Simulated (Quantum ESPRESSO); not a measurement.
# C K-edge XANES of Dy3AlC (Pm-3m)

Aim: the near-edge shape at the C K edge of Dy3AlC (Pm-3m), and what the core hole does to it.

Program: Quantum ESPRESSO 7.5. Level of theory: X-ray absorption near-edge structure, plane-wave PAW LDA, one-electron final states by a Lanczos continued fraction, without spin-orbit coupling. Results are calculated unless marked as measured.

## Step 1: The starting structure

It takes space group Pm-3m (No. 221, cubic). Conventional cell: a = 4.870 Å, b = 4.870 Å, c = 4.870 Å, α = 90.00°, β = 90.00°, γ = 90.00°. Nearest to Dy lie 2 C at 2.44 Å and 4 Al at 3.44 Å and 8 Dy at 3.44 Å. Al has 12 Dy at 3.44 Å nearest. Nearest to C lie 6 Dy at 2.44 Å. Farther neighbours are not listed.

## Step 2: Ground state of the crystal

The ground state comes first: it tells whether the system has a gap, which decides how the excited electron is treated.

The PAW data sets are made with ld1.x, with reconstruction data.

Input file scf.in:

```
&control
   calculation='scf', prefix='x', pseudo_dir='../pp', outdir='tmp', tprnfor=.true.
/
&system
   ibrav=0, nat=5, ntyp=3, nbnd=24
   ecutwfc=43, ecutrho=400
   occupations='smearing', smearing='mv', degauss=0.015
/
&electrons
   conv_thr=5.0e-08, electron_maxstep=120
   mixing_beta=0.5
/
ATOMIC_SPECIES
Dy 1.0 Dy.lda-spdn-kjpaw.UPF
Al 1.0 Al.lda-nl-kjpaw.UPF
C3 1.0 C.lda-n-kjpaw.UPF
CELL_PARAMETERS angstrom
  4.87033250 0.00000000 0.00000000
  0.00000000 4.87033250 0.00000000
  0.00000000 0.00000000 4.87033250
ATOMIC_POSITIONS crystal
Dy   0.50000000 0.50000000 0.00000000
Dy   0.50000000 0.00000000 0.50000000
Dy   0.00000000 0.50000000 0.50000000
Al   0.00000000 0.00000000 0.00000000
C3   0.50000000 0.50000000 0.50000000
K_POINTS automatic
6 6 6 0 0 0
```

The run is started by

```sh
$ OMP_NUM_THREADS=1 mpirun --oversubscribe --bind-to none -np 4 pw.x -nk 4 -in scf.in > scf.out
```

Log:

```text
     [... banner and references ...]
using ibrav=0 with symmetry is DISCOURAGED, use correct ibrav instead

     G-vector sticks info
     --------------------

     Using Slab Decomposition

     bravais-lattice index     =            0
     lattice parameter (alat)  =       9.2036  a.u.
     unit-cell volume          =     779.6011 (a.u.)^3
     number of atoms/cell      =            5
     number of atomic types    =            3
     number of electrons       =        40.00
     number of Kohn-Sham states=           24
     kinetic-energy cutoff     =      43.0000  Ry
     charge density cutoff     =     400.0000  Ry
     scf convergence threshold =      5.0E-08
     mixing beta               =       0.5000
     number of iterations used =            8  plain     mixing
     Exchange-correlation= SLA  PZ   NOGX NOGC
                           (   1   1   0   0   0   0   0)

     celldm(1)=   9.203595  celldm(2)=   0.000000  celldm(3)=   0.000000
     celldm(4)=   0.000000  celldm(5)=   0.000000  celldm(6)=   0.000000

     crystal axes: (cart. coord. in units of alat)
               a(1) = (   1.000000   0.000000   0.000000 )
               a(2) = (   0.000000   1.000000   0.000000 )
               a(3) = (   0.000000   0.000000   1.000000 )

     reciprocal axes: (cart. coord. in units 2 pi/alat)
               b(1) = (  1.000000  0.000000  0.000000 )
               b(2) = (  0.000000  1.000000  0.000000 )
               b(3) = (  0.000000  0.000000  1.000000 )

     PseudoPot. #1 for Dy:     Pseudo is Projector augmented-wave + core cor, Zval = 11.0

     PseudoPot. #2 for Al:     Pseudo is Projector augmented-wave + core cor, Zval =  3.0

     ../pp/C.lda-n-kjpaw.UPF
     Pseudo is Projector augmented-wave + core cor, Zval =  4.0
     Shape of augmentation charge: PSQ
     Using radial grid of 1073 points,  4 beta functions with:
                l(1) =   0
                l(2) =   0
                l(3) =   1
                l(4) =   1
     Q(r) pseudized with 0 coefficients

     atomic species   valence    mass     pseudopotential
     Dy               11.00     1.00000     Dy( 1.00)
     Al                3.00     1.00000     Al( 1.00)
     C3                4.00     1.00000     C ( 1.00)

     48 Sym. Ops., with inversion, found

   Cartesian axes

     site n.     atom                  positions (alat units)
         1        Dy     tau(   1) = (   0.5000000   0.5000000   0.0000000  )
         2        Dy     tau(   2) = (   0.5000000   0.0000000   0.5000000  )
         3        Dy     tau(   3) = (   0.0000000   0.5000000   0.5000000  )
         4        Al     tau(   4) = (   0.0000000   0.0000000   0.0000000  )
         5        C3     tau(   5) = (   0.5000000   0.5000000   0.5000000  )

     number of k points=    20  Marzari-Vanderbilt smearing, width (Ry)=  0.0150
                       cart. coord. in units 2pi/alat
        k(    1) = (   0.0000000   0.0000000   0.0000000), wk =   0.0092593
        k(    2) = (   0.0000000   0.0000000   0.1666667), wk =   0.0555556
        k(    3) = (   0.0000000   0.0000000   0.3333333), wk =   0.0555556
        k(    4) = (   0.0000000   0.0000000  -0.5000000), wk =   0.0277778
        k(    5) = (   0.0000000   0.1666667   0.1666667), wk =   0.1111111
[...]
k(   18) = (   0.3333333   0.3333333  -0.5000000), wk =   0.1111111
        k(   19) = (   0.3333333  -0.5000000  -0.5000000), wk =   0.0555556
        k(   20) = (  -0.5000000  -0.5000000  -0.5000000), wk =   0.0092593

     Dense  grid:   105591 G-vectors     FFT dimensions: (  60,  60,  60)

     Smooth grid:    29711 G-vectors     FFT dimensions: (  40,  40,  40)

     Initial potential from superposition of free atoms

     starting charge      39.9479, renormalised to      40.0000
     Starting wfcs are   47 randomized atomic wfcs
     Checking if some PAW data can be deallocated...

[...]
ethr =  5.92E-05,  avg # of iterations =  5.4

     total energy              =   -1770.03614734 Ry
     estimated scf accuracy    <       0.20108083 Ry

[...]
total energy              =   -1770.04653727 Ry
[...]
iteration # 11     ecut=    43.00 Ry     beta= 0.50
     Davidson diagonalization with overlap
     ethr =  3.32E-08,  avg # of iterations =  2.0

     total energy              =   -1770.04653744 Ry
     estimated scf accuracy    <       0.00000232 Ry

     iteration # 12     ecut=    43.00 Ry     beta= 0.50
     Davidson diagonalization with overlap
     ethr =  5.81E-09,  avg # of iterations =  4.6

     total energy              =   -1770.04653807 Ry
     estimated scf accuracy    <       0.00000011 Ry

     iteration # 13     ecut=    43.00 Ry     beta= 0.50
     Davidson diagonalization with overlap
     ethr =  2.68E-10,  avg # of iterations =  3.6

     End of self-consistent calculation

          k = 0.0000 0.0000 0.0000 (  3743 PWs)   bands (ev):

   -37.5563 -37.4714 -37.4714 -13.6829 -13.6829 -13.6829 -13.3238 -13.3238
   -13.3238 -13.0380 -13.0380 -13.0380  -0.5221   3.8201   8.5912   8.5912
     9.1171   9.1171   9.1171   9.1871   9.1871   9.1871  11.2093  11.2093

          k = 0.0000 0.0000 0.1667 (  3755 PWs)   bands (ev):

   -37.5513 -37.4765 -37.4714 -13.6594 -13.6594 -13.6497 -13.3320 -13.3320
   -13.3272 -13.0894 -13.0555 -13.0555  -0.3411   3.9976   7.9882   8.8506
[...]
k = 0.0000 0.0000 0.3333 (  3727 PWs)   bands (ev):

[...]
k = 0.0000 0.0000-0.5000 (  3764 PWs)   bands (ev):

[...]
k = 0.0000 0.1667 0.1667 (  3731 PWs)   bands (ev):

[...]
k = 0.0000 0.1667 0.3333 (  3710 PWs)   bands (ev):

[...]
k = 0.0000 0.1667-0.5000 (  3700 PWs)   bands (ev):

[...]
k = 0.0000 0.3333 0.3333 (  3716 PWs)   bands (ev):

[...]
k = 0.0000 0.3333-0.5000 (  3702 PWs)   bands (ev):

[...]
k = 0.0000-0.5000-0.5000 (  3676 PWs)   bands (ev):

[...]
k = 0.1667 0.1667 0.1667 (  3713 PWs)   bands (ev):

[...]
k = 0.1667 0.1667 0.3333 (  3713 PWs)   bands (ev):

[...]
k = 0.1667 0.1667-0.5000 (  3712 PWs)   bands (ev):

[...]
k = 0.1667 0.3333 0.3333 (  3726 PWs)   bands (ev):

[...]
k = 0.1667 0.3333-0.5000 (  3714 PWs)   bands (ev):

[...]
k = 0.1667-0.5000-0.5000 (  3688 PWs)   bands (ev):

[...]
k = 0.3333 0.3333 0.3333 (  3710 PWs)   bands (ev):

[...]
k = 0.3333 0.3333-0.5000 (  3700 PWs)   bands (ev):

[...]
k = 0.3333-0.5000-0.5000 (  3708 PWs)   bands (ev):

[...]
k =-0.5000-0.5000-0.5000 (  3648 PWs)   bands (ev):

   -37.4993 -37.4993 -37.4993 -13.9821 -13.6499 -13.6499 -13.6499 -13.1226
   -13.1226 -13.1226 -12.9734 -12.9734   2.0061   5.0112   5.7056   5.7056
     5.7056   9.2255   9.2255   9.2255  10.5513  10.5513  10.5513  11.4655

     the Fermi energy is     9.2058 ev

!    total energy              =   -1770.04653806 Ry
     total all-electron energy =    -73455.920259 Ry
     estimated scf accuracy    <       0.00000004 Ry
     smearing contrib. (-TS)   =       0.00371466 Ry
     internal energy E=F+TS    =   -1770.05025272 Ry

     The total energy is F=E-TS. E is the sum of the following terms:
     one-electron contribution =     -59.24046163 Ry
     hartree contribution      =      46.81379043 Ry
     xc contribution           =    -190.91009164 Ry
     ewald contribution        =    -182.93873093 Ry
     one-center paw contrib.   =   -1383.77475895 Ry

     convergence has been achieved in  13 iterations

     Forces acting on atoms (cartesian axes, Ry/au):

     atom    1 type  1   force =     0.00000000    0.00000000    0.00000000
     atom    2 type  1   force =     0.00000000    0.00000000    0.00000000
     atom    3 type  1   force =     0.00000000    0.00000000    0.00000000
     atom    4 type  2   force =     0.00000000    0.00000000    0.00000000
     atom    5 type  3   force =     0.00000000    0.00000000    0.00000000

     Total force =     0.000000     Total SCF correction =     0.000000

     XML data file, charge density, pseudopotentials, collected wavefunctions

=------------------------------------------------------------------------------=
   JOB DONE.
=------------------------------------------------------------------------------=
```

Run time: 14 s. Hardware: 4 MPI ranks of Intel Xeon Platinum 8375C at 2.90GHz (Ice Lake), shared host; peak memory 0.19 GiB.

Absorbing atoms carry a label of their own (element plus a letter or digit), as the spectrum program needs them as separate species.

The mesh shows no gap, so the system is treated as a metal and the core electron is put at the Fermi level (neutral cell).

## Step 3: Spectrum without a core hole, C atom 5

This cheap baseline ignores the attraction of the hole: it shows the absorber's empty states as they are in the ground state.

The absorber has 6 Dy at 2.44 Å (octahedral, site symmetry m-3m).

Input file xspectra.in:

```
&input_xspectra
   calculation='xanes_dipole', edge='K'
   prefix='x', outdir='tmp', xiabs=3, xe0=9.2058
   xonly_plot=.false., x_save_file='xanes.sav'
   xniter=3000, xcheck_conv=20, xerror=0.005
   xcoordcrys=.false., xepsilon(1)=1, xepsilon(2)=0, xepsilon(3)=0
/
&plot
   xnepoint=413, xemin=-10, xemax=45, terminator=.true., cut_occ_states=.true.
   xgamma=0.4
/
&pseudos
   filecore='../C.wfc'
/
&cut_occ
   cut_desmooth=0.1, cut_stepl=0.05, cut_stepu=0.05, cut_ierror=1e-5
/
6 6 6 0 0 0
```

The run is started by

```sh
$ OMP_NUM_THREADS=1 mpirun --oversubscribe --bind-to none -np 4 xspectra.x -nk 4 -in xspectra.in > xspectra.out
```

Log:

```text
     [... banner and references ...]
Reading input_file

     calculation: xanes_dipole

     xepsilon  [cartesian coordinates]:   1.000000   0.000000   0.000000

     xonly_plot: FALSE
        => complete calculation: Lanczos + spectrum plot

     filecore (core-wavefunction file): ../C.wfc

     main plot parameters:
        cut_occ_states: TRUE
        gamma_mode:  constant
        -> using xgamma [eV]:  0.40
        xemin [eV]: -10.00
        xemax [eV]:  45.00
        xnepoint:  413
        xe0 [eV]:   9.205800 (energy zero read in input file)

[...]
Results of STEP 1 successfully written in x_save_file
     x_save_file name:
     ->  xanes.sav
     x_save_file version:  2

     ... End STEP 1 ...

     ... Begin STEP 2 ...

     The spectrum is calculated using the following parameters:
        xe0 [eV]:    9.2058
        the occupied states are elimintate from the spectrum
        xemin [eV]: -10.00
        xemax [eV]:  45.00
        xnepoint:  413
        constant broadening parameter [eV]:    0.400
        Core level energy [eV]:  -284.2
         (from electron binding energy of neutral atoms in X-ray data booklet)

     Cross-section successfully written in xanes.dat

     ... End STEP 2 ...

                                END JOB XSpectra
```

Wall time 38 s (4 MPI ranks); peak memory 0.16 GiB; 2.5 min of CPU time.

The C K spectrum, C atom 5, no core hole (energy from the energy zero of the input (xe0, at the border of filled and empty states); intensity scaled to a mean of 1 over the first 20 eV; the points at xe0, where the cut of filled states can leave a spike, are interpolated):

```tsv
E (eV)	intensity
-2.0	0.05
-1.5	0.06
-1.0	0.08
-0.5	0.12
0.0	0.24
0.5	0.35
1.0	0.47
1.5	0.75
2.0	1.26
2.5	1.12
3.0	0.81
3.5	0.63
4.0	0.69
4.5	1.07
5.0	1.22
5.5	0.85
6.0	0.89
6.5	0.87
7.0	1.25
7.5	1.44
8.0	1.11
8.5	0.99
9.0	1.03
9.5	1.18
10.0	1.42
10.5	2.29
11.0	2.12
11.5	1.96
12.0	1.88
12.5	1.63
13.0	1.31
13.5	1.03
14.0	0.91
14.5	0.91
15.0	0.78
15.5	0.66
16.0	0.69
16.5	0.65
17.0	0.57
17.5	0.59
18.0	0.52
18.5	0.43
19.0	0.50
19.5	0.75
20.0	0.68
20.5	0.53
21.0	0.54
21.5	0.63
22.0	0.56
22.5	0.51
23.0	0.53
23.5	0.50
24.0	0.74
24.5	0.91
25.0	1.40
25.5	1.24
26.0	1.07
26.5	1.03
27.0	1.20
27.5	1.31
28.0	1.37
28.5	1.37
29.0	0.98
29.5	0.87
30.0	0.78
30.5	0.85
31.0	0.84
31.5	0.60
32.0	0.50
```

Main maxima below 24 eV (height): 2.1 eV (1.35), 4.8 eV (1.36), 7.4 eV (1.48), 10.7 eV (2.46), 11.6 eV (1.99) and 19.6 eV (0.78). A K edge sees empty p states on the absorber.

## Step 4: Another broadening

The final state's lifetime shortens with energy, so measured features broaden above the edge; the saved Lanczos coefficients are redrawn with a width that grows.

Input file xspectra_plot.in:

```
&input_xspectra
   calculation='xanes_dipole', edge='K'
   prefix='x', outdir='tmp', xiabs=3, xe0=9.2058
   xonly_plot=.true., x_save_file='xanes.sav'
   xniter=3000, xcheck_conv=20, xerror=0.005
   xcoordcrys=.false., xepsilon(1)=1, xepsilon(2)=0, xepsilon(3)=0
/
&plot
   xnepoint=413, xemin=-10, xemax=45, terminator=.true., cut_occ_states=.true.
   gamma_mode='variable', gamma_energy(1)=4, gamma_energy(2)=25, gamma_value(1)=0.3, gamma_value(2)=2.5
/
&pseudos
   filecore='../C.wfc'
/
&cut_occ
   cut_desmooth=0.1, cut_stepl=0.05, cut_stepu=0.05, cut_ierror=1e-5
/
6 6 6 0 0 0
```

The run is started by

```sh
$ OMP_NUM_THREADS=1 xspectra.x -in xspectra_plot.in > xspectra_plot.out
```

Log:

```text
     [... banner and references ...]
Reading input_file
     -------------------------------------------------------------------------

     calculation: xanes_dipole

     xonly_plot: TRUE
        => only the spectrum plot

     main plot parameters:
        cut_occ_states: TRUE
        gamma_mode:  variable
        -> first, constant up to point ( 4.00, 0.30) [eV]
        -> then, linear up to point (25.00, 2.50) [eV]
        -> finally, constant up to xemax
        xemin [eV]: -10.00
        xemax [eV]:  45.00
        xnepoint:  413
[...]
xemin [eV]: -10.00
        xemax [eV]:  45.00
        xnepoint:  413
        energy-dependent broadening parameter:
         -> first, constant up to point ( 4.00, 0.30) [eV]
         -> then, linear up to point (25.00, 2.50) [eV]
         -> finally, constant up to xemax
        Core level energy [eV]:  -284.2
         (from electron binding energy of neutral atoms in X-ray data booklet)

     Cross-section successfully written in xanes.dat

     -------------------------------------------------------------------------
                                END JOB XSpectra
     -------------------------------------------------------------------------
[key lines of the parts left out:]
Fermi level [eV]:   9.5602
```

The job ended after 2.7 s (1 MPI rank; peak memory 0.05 GiB).

With a Lorentzian half width 0.3 eV up to 4 eV, rising linearly to 2.5 eV at 25 eV, the maxima are 2.1 eV (1.58), 4.8 eV (1.42), 7.4 eV (1.30) and 10.8 eV (1.77).

## Step 5: Reference energy of the supercell

The photon energy needs a difference of total energies, so the cell and mesh of the coming hole run are first run without a hole.

Input file scf.in:

```
&control
   calculation='scf', prefix='x', pseudo_dir='../pp', outdir='tmp', tprnfor=.true.
/
&system
   ibrav=0, nat=10, ntyp=3, nbnd=49
   ecutwfc=43, ecutrho=400
   occupations='smearing', smearing='mv', degauss=0.015
/
&electrons
   conv_thr=1.0e-07, electron_maxstep=120
   mixing_beta=0.5
/
ATOMIC_SPECIES
Dy 1.0 Dy.lda-spdn-kjpaw.UPF
Al 1.0 Al.lda-nl-kjpaw.UPF
C 1.0 C.lda-n-kjpaw.UPF
CELL_PARAMETERS angstrom
  4.87033250 0.00000000 4.87033250
  0.00000000 4.87033250 4.87033250
  0.00000000 -4.87033250 4.87033250
ATOMIC_POSITIONS crystal
Dy   0.50000000 0.00000000 0.50000000
Dy   0.50000000 0.50000000 0.00000000
Dy   0.50000000 0.00000000 0.00000000
Dy   0.50000000 0.50000000 0.50000000
Dy   0.00000000 0.50000000 0.00000000
Dy   0.00000000 0.00000000 0.50000000
Al   0.00000000 0.00000000 0.00000000
Al   0.00000000 0.50000000 0.50000000
C    0.50000000 0.25000000 0.75000000
C    0.50000000 0.75000000 0.25000000
K_POINTS automatic
5 5 5 0 0 0
```

The run is started by

```sh
$ OMP_NUM_THREADS=1 mpirun --oversubscribe --bind-to none -np 4 pw.x -nk 4 -in scf.in > scf.out
```

Log:

```text
     [... banner and references ...]
[banner, memory and clock lines left out]
Found identity + (  0.0000 -0.5000  0.5000) symmetry
     This is a supercell, fractional translations are disabled
     using ibrav=0 with symmetry is DISCOURAGED, use correct ibrav instead

     G-vector sticks info

     bravais-lattice index     =            0
     lattice parameter (alat)  =      13.0158  a.u.
     unit-cell volume          =    1559.2022 (a.u.)^3
[...]
atom    1 type  1   force =     0.00000000    0.00000000    0.00000000
     atom    2 type  1   force =    -0.00000000   -0.00000000    0.00000000
     atom    3 type  1   force =     0.00000000    0.00000000   -0.00000000
[...]
atom    9 type  3   force =     0.00000000   -0.00000000   -0.00000000
     atom   10 type  3   force =    -0.00000000    0.00000000    0.00000000

     Total force =     0.000000     Total SCF correction =     0.000000

     XML data file, charge density, pseudopotentials, collected wavefunctions
[key lines of the parts left out:]
!    total energy              =   -3540.09274735 Ry
the Fermi energy is     9.1829 ev
convergence has been achieved in  13 iterations
```

Run time: 35 s. Hardware: 4 MPI ranks; peak memory 0.36 GiB; 2.3 min of CPU time.

Reference energy: -1998837.414 eV with the cores included.

(Part 1 of 3 ends here.)

[Banner, clock and machine lines of the logs are left out without a mark of their own.]

[Logs are printed without paths, hosts, clocks, repeated set-up lines and the standing remarks that a program may print on its own settings, such as how far it seeks lower states.]

[Hosts, paths, dates, database ids (printed as entryN), source tags and the programs' standing remarks are cut or masked in the printed files.]

[Lists of maxima count a maximum above −3 eV only where it reaches 4 % of the highest in the window and stands out from its surroundings by 2 % of it (1.5 % where it reaches 55 %); shoulders and weaker maxima are passed over, and of the rest the first, up to two pre-edge ones and the few strongest are named.]
